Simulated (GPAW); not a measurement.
## How Li absorbs and reflects light

Aim: the dielectric function of Li, and the optical constants that follow from it.

Method: DFT, PBE, plane-wave PAW (GPAW data sets), scalar-relativistic, RPA, optical limit, in GPAW 26.7.0.

## Step 1: Set-up

The structure is cubic, space group Im-3m (No. 229). Conventional cell: a = 3.509 Å, b = 3.509 Å, c = 3.509 Å, α = 90.00°, β = 90.00°, γ = 90.00°. Li has 8 Li at 3.04 Å nearest.

## Step 2: Ground state

First the ground state: is it a metal or has it a gap?

This step: DFT, PBE, plane-wave PAW (GPAW data sets), scalar-relativistic, ground state (GPAW 26.7.0).

gs.py

```python
from ase import Atoms
from ase.dft.bandgap import bandgap
from gpaw import GPAW, PW, FermiDirac

atoms = Atoms(['Li'],
              cell=[[-1.754650000000, 1.754650000000, 1.754650000000],
                    [1.754650000000, -1.754650000000, 1.754650000000],
                    [1.754650000000, 1.754650000000, -1.754650000000]],
              scaled_positions=[[0.000000000000, 0.000000000000, 0.000000000000]],
              pbc=[True, True, True])
atoms.calc = GPAW(mode=PW(450), xc='PBE', kpts={'size': (9, 9, 9), 'gamma': True},
                  occupations=FermiDirac(0.05), maxiter=150, txt='gs.txt')
print('energy (eV)', atoms.get_potential_energy())
print('Fermi level (eV)', atoms.calc.get_fermi_level())
print('valence electrons', atoms.calc.get_number_of_electrons())
print('gap (eV)', bandgap(atoms.calc, output=None)[0])
print('direct gap (eV)', bandgap(atoms.calc, direct=True, output=None)[0])
atoms.calc.write('gs.gpw')
```

The run is started by

```sh
$ OMP_NUM_THREADS=1 python gs.py
```

Numbers of over 12 decimals in the logs are rounded to 6 here.

The program printed:

```text
__  _  _
 | _ |_)|_||  |
 |__||  | ||/\| - 26.7.0

Versions:
  Python: 3.12.14
  ASE:    3.29.0
  Numpy:  2.5.5
  Scipy:  1.18.1
  Libxc:  7.0.0

Input parameters:
  mode=PW(ecut=450.000000),
  kpts=MonkhorstPack(size=(9, 9, 9), gamma=True),
  maxiter=150,
  occupations=Occupations(name='fermi-dirac', width=0.05, fixmagmom=False),
  xc=XC(name='PBE')

Diagonalizing LCAO Hamiltonian
Converting LCAO to pw mode

       Li

Atoms  # Å, Bohr magnetons
|   | symbol |        x |        y |        z |    initial magnetic moments |
| 0 |     Li | 0.000000 | 0.000000 | 0.000000 | ( 0.0000,  0.0000,  0.0000) |

Unit cell  # Å
| periodic |         x |         y |         z |  lengths |     angles |
|      yes | -1.754650 |  1.754650 |  1.754650 | 3.039143 | 109.471221 |
|      yes |  1.754650 | -1.754650 |  1.754650 | 3.039143 | 109.471221 |
|      yes |  1.754650 |  1.754650 | -1.754650 | 3.039143 | 109.471221 |

Number of symmetries: 48
Symmetry operations  # r_c * U_cc + t_c -> r_c
|    | kind |            matrix            |
|  0 |  σ   |  1, 1, 1,  0, 0,-1,  0,-1, 0 |
|  1 |  C4  |  1, 1, 1,  0, 0,-1, -1, 0, 0 |
|  2 |  C2  |  1, 1, 1,  0,-1, 0,  0, 0,-1 |
|  3 |  S6  |  1, 1, 1,  0,-1, 0, -1, 0, 0 |
|  4 |  S6  |  1, 1, 1, -1, 0, 0,  0, 0,-1 |
|  5 |  C4  |  1, 1, 1, -1, 0, 0,  0,-1, 0 |
|  6 |  E   |  1, 0, 0,  0, 1, 0,  0, 0, 1 |
|  7 |  σ   |  1, 0, 0,  0, 1, 0, -1,-1,-1 |
|  8 |  σ   |  1, 0, 0,  0, 0, 1,  0, 1, 0 |
|  9 |  C3  |  1, 0, 0,  0, 0, 1, -1,-1,-1 |
| 10 |  C3  |  1, 0, 0, -1,-1,-1,  0, 1, 0 |
| 11 |  σ   |  1, 0, 0, -1,-1,-1,  0, 0, 1 |
| 12 |  σ   |  0, 1, 0,  1, 0, 0,  0, 0, 1 |
| 13 |  C2  |  0, 1, 0,  1, 0, 0, -1,-1,-1 |
| 14 |  C3  |  0, 1, 0,  0, 0, 1,  1, 0, 0 |
| 15 |  S4  |  0, 1, 0,  0, 0, 1, -1,-1,-1 |
| 16 |  S4  |  0, 1, 0, -1,-1,-1,  1, 0, 0 |
| 17 |  C3  |  0, 1, 0, -1,-1,-1,  0, 0, 1 |
| 18 |  C3  |  0, 0, 1,  1, 0, 0,  0, 1, 0 |
| 19 |  S4  |  0, 0, 1,  1, 0, 0, -1,-1,-1 |
| 20 |  σ   |  0, 0, 1,  0, 1, 0,  1, 0, 0 |
| 21 |  C3  |  0, 0, 1,  0, 1, 0, -1,-1,-1 |
| 22 |  C2  |  0, 0, 1, -1,-1,-1,  1, 0, 0 |
| 23 |  S4  |  0, 0, 1, -1,-1,-1,  0, 1, 0 |
| 24 |  C4  |  0, 0,-1,  1, 1, 1,  0,-1, 0 |
| 25 |  σ   |  0, 0,-1,  1, 1, 1, -1, 0, 0 |
| 26 |  S6  |  0, 0,-1,  0,-1, 0,  1, 1, 1 |
| 27 |  C2  |  0, 0,-1,  0,-1, 0, -1, 0, 0 |
| 28 |  C4  |  0, 0,-1, -1, 0, 0,  1, 1, 1 |
| 29 |  S6  |  0, 0,-1, -1, 0, 0,  0,-1, 0 |
| 30 |  S6  |  0,-1, 0,  1, 1, 1,  0, 0,-1 |
| 31 |  C4  |  0,-1, 0,  1, 1, 1, -1, 0, 0 |
| 32 |  C4  |  0,-1, 0,  0, 0,-1,  1, 1, 1 |
| 33 |  S6  |  0,-1, 0,  0, 0,-1, -1, 0, 0 |
| 34 |  σ   |  0,-1, 0, -1, 0, 0,  1, 1, 1 |
| 35 |  C2  |  0,-1, 0, -1, 0, 0,  0, 0,-1 |
| 36 |  C2  | -1, 0, 0,  1, 1, 1,  0, 0,-1 |
| 37 |  S6  | -1, 0, 0,  1, 1, 1,  0,-1, 0 |
| 38 |  S6  | -1, 0, 0,  0, 0,-1,  1, 1, 1 |
| 39 |  C2  | -1, 0, 0,  0, 0,-1,  0,-1, 0 |
| 40 |  C2  | -1, 0, 0,  0,-1, 0,  1, 1, 1 |
| 41 |  i   | -1, 0, 0,  0,-1, 0,  0, 0,-1 |
| 42 |  S4  | -1,-1,-1,  1, 0, 0,  0, 1, 0 |
| 43 |  C3  | -1,-1,-1,  1, 0, 0,  0, 0, 1 |
| 44 |  C3  | -1,-1,-1,  0, 1, 0,  1, 0, 0 |
| 45 |  σ   | -1,-1,-1,  0, 1, 0,  0, 0, 1 |
| 46 |  S4  | -1,-1,-1,  0, 0, 1,  1, 0, 0 |
| 47 |  C2  | -1,-1,-1,  0, 0, 1,  0, 1, 0 |

BZ-sampling:
  Number of BZ points: 729
  Number of IBZ points: 35

  Monkhorst-Pack size: [9, 9, 9]
  Monkhorst-Pack shift: [0, 0, 0]

K-points  # in reciprocal-cell coordinates
|     |                                coordinates |     weight |
|   0 | (  0.00000000,   0.00000000,   0.00000000) | 0.00137174 |
|   1 | (  0.11111111,   0.00000000,   0.00000000) | 0.01646091 |
|   2 | (  0.11111111,   0.11111111,  -0.11111111) | 0.00823045 |
|   3 | (  0.22222222,   0.00000000,  -0.11111111) | 0.03292181 |
|   4 | (  0.22222222,   0.00000000,   0.00000000) | 0.01646091 |
|   5 | (  0.22222222,   0.11111111,  -0.11111111) | 0.03292181 |
|   6 | (  0.22222222,   0.22222222,  -0.22222222) | 0.00823045 |
|   7 | (  0.33333333,  -0.11111111,  -0.11111111) | 0.01097394 |
|   8 | (  0.33333333,   0.00000000,  -0.11111111) | 0.06584362 |
|   9 | (  0.33333333,   0.00000000,   0.00000000) | 0.01646091 |
| ... |                                            |            |
|  34 | (  0.44444444,   0.44444444,   0.44444444) | 0.01097394 |

Plane wave coefficients: 477
Cutoff: 450.000000 eV

Spin-components: 1 (collinear spins)
Bands:           4
Projectors:      3
Spin-degeneracy: 2
Datatype:        complex128

Parallelization:
  kpt:    1
  domain: 1
  band:   1

Density:
  Valence electrons: 1.0
  Components: 1
  Grid points: [15 15 15]
  Charge: 0.0  # |e|

Potential:
  Grid points: [15 15 15]

species:
  Li:
    name:    Lithium
    id:
    Z:       3.0
    valence: 1
    core:    2
    charge:  0.0  # [|e|]
    compensation charges:
      type: gauss
      rc: 0.33  # [Å]
      lmax: 2
    cutoffs:
      filter: 1.91  # [Å]
      core: 2.55  # [Å]
    projectors
    | kind |    occ | energy [eV] | rcut [Å] |
    |   2s |  1.000 |      -2.874 |    1.058 |
    |   2p |  0.000 |      -1.090 |    1.058 |
    |    s |        |      24.337 |    1.058 |

    Using partial waves for Li as LCAO basis

Reference energy: -202.787820  # eV

eigensolver:
  PPCG
  Converge bands: occupied
  niter=2

density mixing:
  MSR1-Mixer
  Pratt-step length: 0.05
  Maximum mixing coefficient: 0.75
  Old densities: 10
  SVD Regularization: 0.005
  Good broyden scale: 1.0
  Trust region scale: 1.0
  Backstep threshold: 4.0
  History deletion threshold: 6.0
  Fourier metric: weight=20.0, sigma=0.015

occupation numbers:
  Fermi-Dirac:
    width: 0.0500  # eV

poisson solver:
  ecut: 3600.000000  # eV

xc functional:
  name: PBE with 2 nearest neighbor stencil

convergence criteria:
- Maximum [total energy] change in last 3 cyles: 0.0005 eV / valence electron
- Maximum integral of absolute [dens]ity change: 0.0001 electrons / valence electron
- Maximum integral of absolute [eigenst]ate change: 4e-08 eV^2 / valence electron
maximum number of iterations: 150

SCF iterations
|iter     |      energy | eigst |  dens |
|iter:   1||   -1.911252 | -0.21 |       |
|iter:   2||   -1.909907 | -3.07 | -1.29 |
|iter:   3||   -1.900579 | -3.62 | -1.31 |
|iter:   4||   -1.900248 | -3.70 | -1.77 |
|iter:   5||   -1.900257c| -5.31 | -2.57 |
|iter:   6||   -1.900257c| -6.99 | -3.10 |
|iter:   7||   -1.900257c| -8.24c| -4.71c|

Converged in 7 steps
SCF loop duration: 0.663 s (0.095 s/step)
Energy contributions relative to reference atoms: (reference = -202.787820)

Energy contributions:
  Kinetic:           1.538642
  Coulomb:          -1.385117
  Zero:             -0.006941
  External:          0.000000
  Xc:               -2.044281
  Entropy:          -0.005121
  Spinorbit:         0.000000
  ----------------------------
  Free energy:      -1.902818
  Extrapolated:     -1.900257

dipole moment: (-1.009878, -1.009878, -1.009878)  # |e|*Ang

Fermi level: 0.164
Eigenvalues  # (at kpt = [0.000, 0.000, 0.000])
| band index |      eig [eV] | occ [0-2] |
|          0 |        -3.302 |     2.000 |
|          1 |        14.244 |     0.000 |
|          2 |        14.244 |     0.000 |
|          3 |        14.244 |     0.000 |

No gap
No difference between direct/indirect transitions

--- standard output ---
energy (eV) -1.900257
Fermi level (eV) 0.164005
valence electrons 1.0
gap (eV) 0.0
direct gap (eV) 0.0
```

The job ended after 1.7 s (1 thread of Arm Neoverse V2, shared host; peak memory 0.11 GiB).

Numbers from this step:

| Item | Value |
| --- | --- |
| energy | -1.900 eV |
| Fermi energy | 0.1640 eV |
| electrons | 1 |

There are states at the Fermi level within the smearing, so the occupations stay smeared and the carriers get a Drude term.

## Step 3: Bands for the response

The response needs many more empty bands than the density does.

This step: DFT, PBE, plane-wave PAW (GPAW data sets), scalar-relativistic, bands at fixed density (GPAW 26.7.0).

nscf.py

```python
from ase.dft.bandgap import bandgap
from gpaw import GPAW, FermiDirac

calc = GPAW('gs.gpw').fixed_density(kpts={'size': (20, 20, 20), 'gamma': True}, nbands=21, convergence={'bands': 15},
                                    occupations=FermiDirac(0.05), txt='nscf.txt')
print('gap (eV)', bandgap(calc, output=None)[0])
print('direct gap (eV)', bandgap(calc, direct=True, output=None)[0])
print('top band over the Fermi level (eV)', min(calc.get_eigenvalues(kpt=k)[14] for k in range(len(calc.get_ibz_k_points()))) - calc.get_fermi_level())
calc.write('full.gpw', mode='all')
```

The run is started by

```sh
$ OMP_NUM_THREADS=1 python nscf.py
```

The program printed:

```text
Diagonalizing LCAO Hamiltonian
Converting LCAO to pw mode
convergence criteria:
- Maximum integral of absolute [eigenst]ate change: 4e-08 eV^2 / valence electron
maximum number of iterations: 150

SCF iterations
|iter     |      energy | eigst |  dens |
|iter:   1||             | +4.22 |       |
|iter:   2||             | +2.34 |       |
|iter:   3||             | -0.54 |       |
|iter:   4||             | -2.47 |       |
|iter:   5||             | -4.42 |       |
|iter:   6||             | -5.61 |       |
|iter:   7||             | -6.53 |       |
|iter:   8||             | -7.26 |       |
|iter:   9||             | -7.81c|       |
SCF steps: 9
  __  _  _
 | _ |_)|_||  |
 |__||  | ||/\| - 26.7.0

Versions:
  Python: 3.12.14
  ASE:    3.29.0
  Numpy:  2.5.5
  Scipy:  1.18.1
  Libxc:  7.0.0

Input parameters:
  mode=PW(ecut=450.000000),
  convergence={'bands': 15},
  gpts=array([15, 15, 15]),
  kpts=MonkhorstPack(size=(20, 20, 20), gamma=True),
  maxiter=150,
  nbands=21,
  occupations=Occupations(name='fermi-dirac', width=0.05, fixmagmom=False),
  parallel={},
  xc=XC(name='PBE')

--- standard output ---
gap (eV) 0.0
direct gap (eV) 0.0
top band over the Fermi level (eV) 29.045333
```

It took 25 s on 1 thread; peak memory 0.17 GiB.

## Step 4: Dielectric function, RPA

Local fields let the induced charge screen the field inside the cell, which as a rule lowers ε, most along directions where the density is uneven.

This step: DFT, PBE, plane-wave PAW (GPAW data sets), scalar-relativistic, RPA, optical limit (GPAW 26.7.0).

df.py

```python
from gpaw.response.df import DielectricFunction

df = DielectricFunction('full.gpw', frequencies={'type': 'nonlinear', 'domega0': 0.03, 'omega2': 8},
                        ecut=50,
                        eta=0.1,
                        nbands=15,
                        rate=0.05,
                        txt='df.txt')
for direction in ['x']:
    df.get_dielectric_function(xc='RPA', direction=direction, filename=f'df_{direction}.csv')
```

The run is started by

```sh
$ OMP_NUM_THREADS=1 python df.py
```

The program printed:

```text
Using integrator: PointIntegrator
NonLinearFrequencyDescriptor(from 0.000 to 52.646 eV, 472 points)
Nonperiodic BCs:  [False False False]
Using integrator: PointIntegrator
NonLinearFrequencyDescriptor(from 0.000 to 52.646 eV, 472 points)
Nonperiodic BCs:  [False False False]
Using integrator: PointIntegrator

Calculating chi0 body with:
    Ground state adapter containing:
    Number of spins: 1
    Number of kpoints: 8000
    Number of irreducible kpoints: 256
    Number of completely occupied states: 0
    Number of partially occupied states: 1

    Linear response parametrization:
    q_c: [0.0, 0.0, 0.0]
    Number of frequency points: 472
    Planewave cutoff: 50.0
    Number of bands: 15
    Number of planewaves: 19
    Broadening (eta): 0.1

Integrating chi0 body.

Symmetries of q_c:
    Direct symmetries (Uq -> q): 48
    Indirect symmetries (TUq -> q): 0
In total 48 allowed symmetries.

256 groups of equivalent kpoints. 96.8% reduction.

Integral kind: spectral function

Calculating chi0 optical extensions with:
    Ground state adapter containing:
    Number of spins: 1
    Number of kpoints: 8000
    Number of irreducible kpoints: 256
    Number of completely occupied states: 0
    Number of partially occupied states: 1

    Linear response parametrization:
    Number of frequency points: 472
    Planewave cutoff: 50.0
    Number of bands: 15
    Number of planewaves: 19
    Broadening (eta): 0.1
Integrating chi0 head and wings.

Symmetries of q_c:
    Direct symmetries (Uq -> q): 48
    Indirect symmetries (TUq -> q): 0
In total 48 allowed symmetries.

256 groups of equivalent kpoints. 96.8% reduction.

Integral kind: spectral function wings

Calculating drude chi0 with:
    Number of frequency points:472
    Plasma frequency decay rate: 0.05 eV

    Ground state adapter containing:
    Number of spins: 1
    Number of kpoints: 8000
    Number of irreducible kpoints: 256
    Number of completely occupied states: 0
    Number of partially occupied states: 1

Symmetries of q_c:
    Direct symmetries (Uq -> q): 48
    Indirect symmetries (TUq -> q): 0
In total 48 allowed symmetries.

256 groups of equivalent kpoints. 96.8% reduction.

Integral kind: intraband
Plasma frequency:
[[6.7-0.j 0. +0.j 0. +0.j]
 [0. +0.j 6.7-0.j 0. -0.j]
 [0. -0.j 0. -0.j 6.7-0.j]]
```

Wall time 3.5 s (1 thread); peak memory 0.14 GiB.

This step gave:

```
main peak of the optical conductivity above 1 eV, first axis : 4.867 eV
centre of weight of the strongest loss peak in the window    : 7.213 eV
```

Some rows of df_x.csv (energy; Re and Im without local fields; Re and Im with them):

```text
0.000000, 17962.493735, -0.000000, 17962.482574, -0.000000
0.555532, -140.638045, 25.773051, -140.649360, 25.772994
1.143969, -32.729480, 2.991788, -32.741331, 2.991658
1.768324, -12.904924, 0.818254, -12.917922, 0.818004
2.431988, -6.087757, 0.328685, -6.103181, 0.328149
3.138794, -2.848598, 0.228747, -2.870859, 0.226357
3.893091, -0.840696, 0.689452, -0.880699, 0.662610
4.699832, -0.546514, 1.026115, -0.555568, 0.979141
5.564682, -0.380049, 0.627335, -0.379937, 0.599705
6.494155, -0.072123, 0.402068, -0.072876, 0.380855
7.495775, 0.144313, 0.297899, 0.147267, 0.280117
8.578281, 0.283077, 0.254917, 0.293297, 0.241536
9.751884, 0.372786, 0.194506, 0.388475, 0.191606
11.028587, 0.545121, 0.103514, 0.550402, 0.097911
12.422601, 0.608606, 0.129196, 0.625923, 0.128386
13.950874, 0.670995, 0.079550, 0.680892, 0.084575
15.633783, 0.731235, 0.039024, 0.733817, 0.043564
17.496047, 0.778866, 0.017780, 0.778567, 0.021661
19.567954, 0.823915, 0.016626, 0.821344, 0.022173
```

Im ε, E ∥ x against photon energy; read off at these points:

```tsv
photon energy (eV)	Im ε, E ∥ x
1	4.48
2	0.570
3	0.226
4	1.12
5	0.765
6	0.276
7	0.204
8	0.215
9	0.161
10	0.129
11	0.0979
12	0.0996
13	0.0907
14	0.0861
15	0.0673
16	0.0373
17	0.0270
18	0.0182
19	0.0250
```

Re ε, E ∥ x against photon energy:

photon energy (eV), Re ε, E ∥ x and a bar from the least value:
```
        1        -43 
        2        -10 #######################
        3         -3 ###########################
        4         -1 #############################
        5         -1 #############################
        6         -1 #############################
        7          0 #############################
        8          0 ##############################
        9          0 ##############################
       10          0 ##############################
       11          1 ##############################
       12          1 ##############################
       13          1 ##############################
       14          1 ##############################
       15          1 ##############################
       16          1 ##############################
       17          1 ##############################
       18          1 ##############################
       19          1 ##############################
```

Table of refractive index n and extinction k by photon energy:

```tsv
photon energy (eV)	n	k
1	0.340	6.58
2	0.0911	3.13
3	0.0613	1.84
4	0.519	1.08
5	0.340	1.12
6	0.186	0.740
7	0.313	0.328
8	0.494	0.217
9	0.598	0.135
10	0.673	0.0963
11	0.738	0.0663
12	0.786	0.0634
13	0.809	0.0561
14	0.826	0.0522
15	0.835	0.0403
16	0.854	0.0218
17	0.878	0.0154
18	0.894	0.0102
19	0.906	0.0138
```

The reflectivity at normal incidence, E ∥ x has structure finer than the step of the table below, so its rows give means over 0.5 eV, whole bins alone (the curve runs from 0.305 to 19.9 eV). Peaks (eV: height): 4.33: 71.2, 5.08: 62.0, 6.02: 62.5, 6.87: 37.5.

Table of reflectivity at normal incidence, E ∥ x by photon energy; means over each step:

photon energy (eV), reflectivity at normal incidence, E ∥ x (%) and a bar:
```
      1.0       97.0 ##############################
      1.5       96.9 ##############################
      2.0       96.7 ##############################
      2.5       96.2 ##############################
      3.0       94.2 #############################
      3.5       83.4 ##########################
      4.0       53.9 #################
      4.5       52.8 ################
      5.0       50.5 ################
      5.5       41.5 #############
      6.0       51.1 ################
      6.5       31.3 ##########
      7.0       27.9 #########
      7.5       16.9 #####
      8.0       13.9 ####
      8.5        9.3 ###
      9.0        7.0 ##
      9.5        5.1 ##
     10.0        4.3 #
     10.5        3.4 #
     11.0        2.6 #
     11.5        2.2 #
     12.0        1.7 
     12.5        1.7 
     13.0        1.3 
     13.5        1.3 
     14.0        1.0 
     14.5        1.0 
     15.0        0.8 
     15.5        0.7 
     16.0        0.6 
     16.5        0.5 
     17.0        0.4 
     17.5        0.4 
     18.0        0.3 
     18.5        0.3 
     19.0        0.2 
     19.5        0.2
```

Values under 1 per cm are given as 1. The absorption coefficient, E ∥ x by photon energy:

```tsv
photon energy (eV)	absorption coefficient, E ∥ x (1/cm)
1	6.7e5
2	6.3e5
3	5.6e5
4	4.4e5
5	5.7e5
6	4.5e5
7	2.3e5
8	1.8e5
9	1.2e5
10	97523
11	73902
12	77010
13	73890
14	73999
15	61084
16	35272
17	26487
18	18571
19	26535
```

From ε follow the optical constants at some laser and lamp lines:

```tsv
wavelength (nm)	n	k	R (%)	1/α
1064	0.25	5.620	97.0	15 nm
800	0.15	4.155	96.9	15 nm
633	0.09	3.205	96.7	16 nm
532	0.07	2.607	96.4	16 nm
450	0.06	2.090	95.7	17 nm
405	0.06	1.776	94.2	18 nm
248	0.34	1.124	55.6	18 nm
```

A polished face would reflect 96 % of daylight and look near white (CIE x = 0.314, y = 0.330 under D65).

## Step 5: What came out

| Quantity | Value |
| --- | --- |
| main peak of the optical conductivity above 1 eV, first axis | 4.87 eV |
| centre of weight of the strongest loss peak in the window, first axis | 7.21 eV |

At this level (PBE, RPA) Li is a metal; it reflects 97 % at 550 nm. A polished face would reflect 96 % of daylight and look near white (CIE x = 0.314, y = 0.330 under D65). The carriers' damping of 0.05 eV is typed, not computed; it shapes the response at the lowest energies. The sum runs over mesh points, so small or evenly spaced maxima can still be ripples of the mesh. GPAW's carrier term has the form −ωp²/(ω + i·rate)², which damps like twice the rate and fails at low energy, so the curves leave the lowest energies out.

[Machine, clock and banner lines and Python warnings are left out of the logs.]

[Logs are printed without paths, hosts, clocks, repeated set-up lines and the standing remarks that a program may print on its own settings, such as how far it seeks lower states.]

[Hosts, paths, dates, database ids (printed as entryN), source tags and the programs' standing remarks are cut or masked in the printed files.]
